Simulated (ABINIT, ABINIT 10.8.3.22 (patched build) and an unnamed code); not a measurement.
## Do two plane-wave codes agree on KF (Pm-3m)?

Aim: repeat a many-body step on KF (Pm-3m) in a second program.

Program: ABINIT 10.8.3.22 (patched build) and the unnamed code. Level of theory: LDA and many-body steps on it, plane waves. Results are calculated unless marked as measured.

This is a report of a sequence of runs, with most program output left out.

### 1. Set-up

The structure is cubic, space group Pm-3m (No. 221). Conventional cell: a = 3.259 Å, b = 3.259 Å, c = 3.259 Å, α = 90.00°, β = 90.00°, γ = 90.00°. K has 8 F at 2.82 Å nearest. F has 8 K at 2.82 Å nearest. Farther neighbours and most contacts between anions are not listed.

The cell and positions are those that the Materials Project relaxed with its own functionals (PBE, PBE+U or r2SCAN), kept fixed. This is not the form that KF usually takes at ambient conditions.

### 2. Empty states on the mesh, 4×4×4 mesh, 94 bands

This step: ABINIT 10.8.3.22 (patched build); DFT, LDA, plane waves, norm-conserving pseudopotentials.

The sums over transitions need many empty states on a uniform mesh; this step solves for them.

Contents of run.abi:

```
acell 3*1.0 Angstrom
rprim 
  3.258955000000 0.000000000000 0.000000000000
  0.000000000000 3.258955000000 0.000000000000
  0.000000000000 0.000000000000 3.258955000000
ntypat 2
znucl 19 9
natom 2
typat 1 2
xred 
  0.000000000000 0.000000000000 0.000000000000
  0.500000000000 0.500000000000 0.500000000000
pp_dirpath "pseudos"
pseudos "K.upf, F.upf"
ecut 36
ngkpt 4 4 4
nshiftk 1
shiftk 0 0 0
kptopt 1
chksymbreak 0
iscf -2
irdden 1
istwfk *1
nband 94
nbdbuf 8
tolwfr 1e-09
nstep 60
prtvol 0
indata_prefix "in"
outdata_prefix "out"
tmpdata_prefix "tmp"
```

The run is started by

```
> abinit run.abi > log
```

Numbers from this step:

```
gap                                                           : 5.937 eV
k of the valence top                                          : 0.5, 0.5, 0
k of the conduction bottom                                    : 0, 0, 0
least direct gap                                              : 5.988 eV
k points computed                                             : 10
lowest point of the top converged band, above the valence top : 89.5241 eV
```

On this mesh the gap is 5.937 eV.

The density comes from a self-consistent run that is not shown.

### 3. Screening, 4×4×4 mesh, 40 bands, screening to 114.3 eV

The RPA dielectric matrix is built and inverted for each q.

This step: RPA screening on LDA, plane waves, norm-conserving pseudopotentials.

Edit run.abi of step 2 so:

```diff
@@ -20,10 +20,11 @@
 chksymbreak 0
-iscf -2
-irdden 1
 istwfk *1
-nband 94
-nbdbuf 8
-tolwfr 1e-09
-nstep 60
-prtvol 0
+occopt 1
+irdwfk 1
+optdriver 3
+nband 40
+ecuteps 4.2
+inclvkb 2
+awtr 1
+symchi 1
 indata_prefix "in"
```

The run is started by

```
> abinit run.abi > log
```

Numbers from this step:

```
ε∞ with local fields, on this mesh, along the program's q direction : 2.100
the same without local fields                                       : 2.300
plasma frequency                                                    : 25.25 eV
plane waves in the screening matrix                                 : 93
```

Local fields lower ε∞ by 9 %. On a Γ-centred mesh this coarse the value itself is usually too large, while a short band sum pulls it down.

### 4. ABINIT, norm-conserving, Godby-Needs plasmon pole

The self-energy is evaluated for the states that the input lists, and the levels follow from it, in one-shot runs by the linearised quasiparticle equation.

This step: G0W0 on LDA, plane waves, norm-conserving pseudopotentials.

Edit run.abi of step 3 so:

```diff
@@ -23,8 +23,17 @@
 irdwfk 1
-optdriver 3
+optdriver 4
 nband 40
+gwcalctyp 0
+ecutsigx 36
+symsigma 1
+nkptgw 2
+kptgw 
+  0.5000000000 0.5000000000 0.0000000000
+  0.0000000000 0.0000000000 0.0000000000
+bdgw 
+  6 10
+  6 11
 ecuteps 4.2
-inclvkb 2
-awtr 1
-symchi 1
+irdscr 1
+ppmodel 1
 indata_prefix "in"
```

The run is started by

```
> abinit run.abi > log
```

Numbers from this step:

| Property | Result |
| --- | --- |
| G0W0 gap on the points computed | 9.938 eV |
| starting gap on the mesh | 5.937 eV |
| k of the valence top | 0.5, 0.5, 0 |
| k of the conduction bottom | 0, 0, 0 |
| Z at the valence top | 0.807 |
| Z at the conduction bottom | 0.889 |
| least direct G0W0 gap on the computed points | 10 eV |

The gap on the mesh goes from 5.94 eV to 9.94 eV, a correction of +4.00 eV.

### 5. Screening, 4×4×4 mesh, 40 bands, screening to 114.3 eV

This step: RPA screening on LDA, plane waves, norm-conserving pseudopotentials.

Edit run.abi of step 4 so:

```diff
@@ -23,17 +23,14 @@
 irdwfk 1
-optdriver 4
+optdriver 3
 nband 40
-gwcalctyp 0
-ecutsigx 36
-symsigma 1
-nkptgw 2
-kptgw 
-  0.5000000000 0.5000000000 0.0000000000
-  0.0000000000 0.0000000000 0.0000000000
-bdgw 
-  6 10
-  6 11
 ecuteps 4.2
-irdscr 1
-ppmodel 1
+inclvkb 2
+awtr 1
+symchi 1
+gwcalctyp 2
+nfreqre 16
+freqremax 40 eV
+nfreqim 8
+spmeth 1
+nomegasf 120
 indata_prefix "in"
```

The run is started by

```
> abinit run.abi > log
```

Numbers from this step:

```
ε∞ with local fields, on this mesh, along the program's q direction : 2.101
the same without local fields                                       : 2.300
plasma frequency                                                    : 25.25 eV
plane waves in the screening matrix                                 : 93
```

### 6. ABINIT, norm-conserving, contour deformation

This step: G0W0 on LDA, plane waves, norm-conserving pseudopotentials.

Edit run.abi of step 5 so:

```diff
@@ -23,14 +23,16 @@
 irdwfk 1
-optdriver 3
+optdriver 4
 nband 40
+gwcalctyp 2
+ecutsigx 36
+symsigma 1
+nkptgw 2
+kptgw 
+  0.5000000000 0.5000000000 0.0000000000
+  0.0000000000 0.0000000000 0.0000000000
+bdgw 
+  6 10
+  6 11
 ecuteps 4.2
-inclvkb 2
-awtr 1
-symchi 1
-gwcalctyp 2
-nfreqre 16
-freqremax 40 eV
-nfreqim 8
-spmeth 1
-nomegasf 120
+irdscr 1
 indata_prefix "in"
```

The run is started by

```
> abinit run.abi > log
```

Numbers from this step:

```yaml
g0w0_gap_on_the_points_computed: 9.86 eV
starting_gap_on_the_mesh: 5.937 eV
k_of_the_valence_top: 0.5, 0.5, 0
k_of_the_conduction_bottom: 0, 0, 0
z_at_the_valence_top: 0.779
z_at_the_conduction_bottom: 0.881
least_direct_g0w0_gap_on_the_computed_points: 9.92 eV
```

Against G0W0 in ABINIT (4×4×4 mesh, 40 bands, screening to 114.3 eV, Godby-Needs plasmon pole), the gap moves by −0.078 eV.

### 7. The unnamed code, norm-conserving, Godby-Needs plasmon pole

This step: unnamed code; G0W0 on LDA, plane waves, norm-conserving pseudopotentials.

G0W0 replaces the xc potential by the self-energy, built once from these orbitals. Only a window of levels is corrected, while the sums run over the empty bands that the input names.

Contents of input.yaml:

```yaml
crystal:
  lattice:
    - [3.258955, 0.0, 0.0]
    - [0.0, 3.258955, 0.0]
    - [0.0, 0.0, 3.258955]
  atoms:
    - { symbol: K, position: [0.0, 0.0, 0.0] }
    - { symbol: F, position: [0.5, 0.5, 0.5] }
kpoints:
  mp_grid: { grid: [4, 4, 4] }
hamiltonian:
  xc: lda
  pseudopotentials: { kind: nc, accuracy: standard }
scf:
  occupations: { method: fixed }
gw:
  n_empty_bands: 32
  ecut_chi: 114.29
  qp_bands: [v2, c2]
  qp_kpoints: [[0.5, 0.5, 0.0], [0.0, 0.0, 0.0]]
  screening: { model: godby_needs }
  pair_densities: pseudo
  plasmon_pole_fit_frequency: 25.2464
basis:
  ecutwfc: 979.61
```

The run is started by

```
> dft run input.yaml --threads 1 --pin off --max-ram 1382MiB --backend cpu --events-out ev --progress --plain --runs-dir out
```

Elapsed: 3.9 s, on 1 thread; peak memory 0.26 GiB.

This step gave:

* G0W0 gap on the points computed: 9.907 eV
* starting gap on the mesh: 5.936 eV
* Z at the valence top: 0.8037
* Z at the conduction bottom: 0.8880
* k of the valence top: 0, -0.5, -0.5
* k of the conduction bottom: 0, 0, 0
* gap by the linearised equation: 9.949 eV

Against G0W0 in ABINIT (4×4×4 mesh, 40 bands, screening to 114.3 eV, Godby-Needs plasmon pole), the gap moves by −0.031 eV.

### 8. The unnamed code, PAW, contour deformation

This step: G0W0 on LDA, plane waves, PAW.

input.yaml, the sections that differ from step 7:

```yaml
hamiltonian:
  xc: lda
gw:
  n_empty_bands: 32
  ecut_chi: 114.29
  qp_bands: [v2, c2]
  qp_kpoints: [[0.5, 0.5, 0.0], [0.0, 0.0, 0.0]]
  screening: { model: contour_deformation }
# crystal, kpoints, scf: as in step 7
# basis: removed
```

Elapsed: 1.7 s, on 1 thread; peak memory 0.25 GiB.

Numbers from this step:

| Item | Value |
| --- | --- |
| G0W0 gap on the points computed | 9.604 eV |
| starting gap on the mesh | 5.925 eV |
| Z at the valence top | 0.7783 |
| Z at the conduction bottom | 0.8812 |
| k of the valence top | 0, -0.5, -0.5 |
| k of the conduction bottom | 0, 0, 0 |
| gap by the linearised equation | 9.663 eV |

Against G0W0 in ABINIT (4×4×4 mesh, 40 bands, screening to 114.3 eV, contour deformation), the gap moves by −0.256 eV.

### 9. The unnamed code, norm-conserving, contour deformation

This step: G0W0 on LDA, plane waves, norm-conserving pseudopotentials.

Edit input.yaml of step 8 so:

```diff
@@ -12,2 +12,3 @@
   xc: lda
+  pseudopotentials: { kind: nc, accuracy: standard }
 scf:
@@ -20 +21,4 @@
   screening: { model: contour_deformation }
+  pair_densities: pseudo
+basis:
+  ecutwfc: 979.61
```

It took 3.9 s on 1 thread; peak memory 0.24 GiB.

This step gave:

```
G0W0 gap on the points computed : 9.824 eV
starting gap on the mesh        : 5.936 eV
k of the valence top            : 0, -0.5, -0.5
k of the conduction bottom      : 0, 0, 0
gap by the linearised equation  : 9.896 eV
```

Against G0W0 in ABINIT (4×4×4 mesh, 40 bands, screening to 114.3 eV, contour deformation), the gap moves by −0.036 eV.

### 10. Side by side

Times are wall times on the hardware named with each run, good to a factor of about two.

```tsv
run	mesh	bands	screening cutoff (eV)	DFT gap (eV)	gap on the mesh (eV)	direct (eV)	ε∞ used	time
ABINIT, norm-conserving, Godby-Needs plasmon pole	4×4×4	40	114.3	5.937	9.938	10.000	2.10	-
ABINIT, norm-conserving, contour deformation	4×4×4	40	114.3	5.937	9.860	9.920	2.10	-
unnamed code, norm-conserving, Godby-Needs plasmon pole	4×4×4	40	114.29	5.936	9.907	-	2.10	3.9 s
unnamed code, PAW, contour deformation	4×4×4	40	114.29	5.925	9.604	-	2.10	1.7 s
unnamed code, norm-conserving, contour deformation	4×4×4	40	114.29	5.936	9.824	-	2.10	3.9 s
```

### 11. What came out

| Item | Value |
| --- | --- |
| ABINIT, norm-conserving, Godby-Needs plasmon pole | 9.938 eV |
| ABINIT, norm-conserving, contour deformation | 9.860 eV |
| unnamed code, norm-conserving, Godby-Needs plasmon pole | 9.907 eV |
| unnamed code, PAW, contour deformation | 9.604 eV |
| unnamed code, norm-conserving, contour deformation | 9.824 eV |
| known limits | not at the basis limit; coarse k mesh |

**Reading.** The unnamed code, norm-conserving, Godby-Needs plasmon pole lies −0.031 eV from ABINIT, norm-conserving, Godby-Needs plasmon pole; the starts differ by −0.001 eV and the shifts by −0.030 eV. The unnamed code solves the quasiparticle equation for its root while ABINIT linearises it; linearised, the unnamed code gives 9.949 eV, +0.011 eV from ABINIT. The unnamed code, PAW, contour deformation lies −0.256 eV from ABINIT, norm-conserving, contour deformation; the starts differ by −0.012 eV and the shifts by −0.244 eV. The unnamed code solves the quasiparticle equation for its root while ABINIT linearises it; linearised, the unnamed code gives 9.663 eV, −0.197 eV from ABINIT. The unnamed code, norm-conserving, contour deformation lies −0.036 eV from ABINIT, norm-conserving, contour deformation; the starts differ by −0.001 eV and the shifts by −0.035 eV. The unnamed code solves the quasiparticle equation for its root while ABINIT linearises it; linearised, the unnamed code gives 9.896 eV, +0.036 eV from ABINIT. Rows with PAW differ in potentials and in the treatment of core-valence exchange; only pairs with norm-conserving files and the same frequency model test the programs themselves. The unnamed code builds its density on the GW mesh itself and its time holds the whole chain; ABINIT read a density from a denser mesh. Bands and cutoff are finite, so the gap is not at the basis limit. The miss can reach some tenths of an eV and take either sign; the mesh is an error of its own. In the G0W0 runs levels were corrected at 2 k points alone, so a gap called «on the mesh» is the least over those, and an edge elsewhere would be missed. The 4×4×4 mesh is coarse for this cell (its supercell is 13 Å along the shortest edge). The RPA ε∞ on it, from the LDA start, is 2.10; such meshes misread the long-range screening, most where the gap is narrow.

[Paths, hosts, dates, memory and timing lines, banners, echoed tables and standing remarks are left out of the program output.]

[Logs are printed without paths, hosts, clocks, repeated set-up lines and the standing remarks that a program may print on its own settings, such as how far it seeks lower states.]

[Runs of the session that timed out or met a known fault of the program may be left out.]

[Hosts, paths, dates, database ids (printed as entryN), source tags and the programs' standing remarks are cut or masked in the printed files.]

[G0W0 gaps are taken among the corrected bands and points alone; a level outside them can change the order at an edge.]

[Where the unnamed code stands beside ABINIT at settings called matched, ABINIT's density can come from a denser mesh and the files from another edition; pairs whose starting gaps differed by over 0.03 eV were left out, so agreement reads better than it is.]
